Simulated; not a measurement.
Records of electronic-structure calculations.

### Convergence of a linear-scaling basis for liquid SiO0.5 at 3700 K (79 atoms)

The cell holds 79 atoms: 53 Si and 26 O. Cell: a = 11.195 Å, b = 11.195 Å, c = 11.195 Å, α = 90.0°, β = 90.0°, γ = 90.0°. 79 atoms (53 Si, 26 O) placed at random at 2.25 g/cm^3, melted at 5000 K for 10 ps at fixed volume with the Tersoff Si-O potential (Munetoh et al., Comput. Mater. Sci. 39, 334 (2007)). Snapshot at the end of a hold of 5 ps at 3700 K and fixed volume.

| Quantity | Value |
| --- | --- |
| method | Kohn-Sham DFT, PBE, PAW (set soft_2), plane waves (and 2 further levels or steps) |
| program | unnamed code |
| settings of one run | cutoff 420 eV, 1×1×1 k-mesh, Fermi-Dirac occupations, smearing width 0.025 eV, threads 4, repeats 1×1×1 |
| cost | 12 runs, 26 min in all on 4 threads of Arm Neoverse V1, shared host (the runs of this entry) |
| notes | One k-point samples the zone, so gaps and level spacings can miss the band edges. The pressure of 6.7 GPa is that of one thermal frame, in which the classical model’s bond lengths enter as well as the volume, without the kinetic term. Only the Γ point is sampled, in a cell whose shortest periodic width is 11 Å, which is coarse for a cell with partly filled levels. |
| free energy per atom | -612.7513 eV/atom |
| pressure | 6.707 GPa |
| r.m.s. force component | 1.962 eV/Å |
| wall time of the 8 DFT runs | 25 min |

Against plane waves at 420 eV, the forces differ by 0.45 meV/Å (0.023 %) with support functions medium, and by 0.38 meV/Å in the closest run (support functions medium, radius 4.7 Å). At 79 atoms the fastest of the runs at a preset level, support functions low, takes roughly 5.1 times the time of plane waves (whose run also made extra analyses, so the like-for-like ratio is larger), in 14 SCF cycles against 11.

[Hosts, paths, dates, database ids (printed as entryN), source tags and the programs' standing remarks are cut or masked in the printed files.]
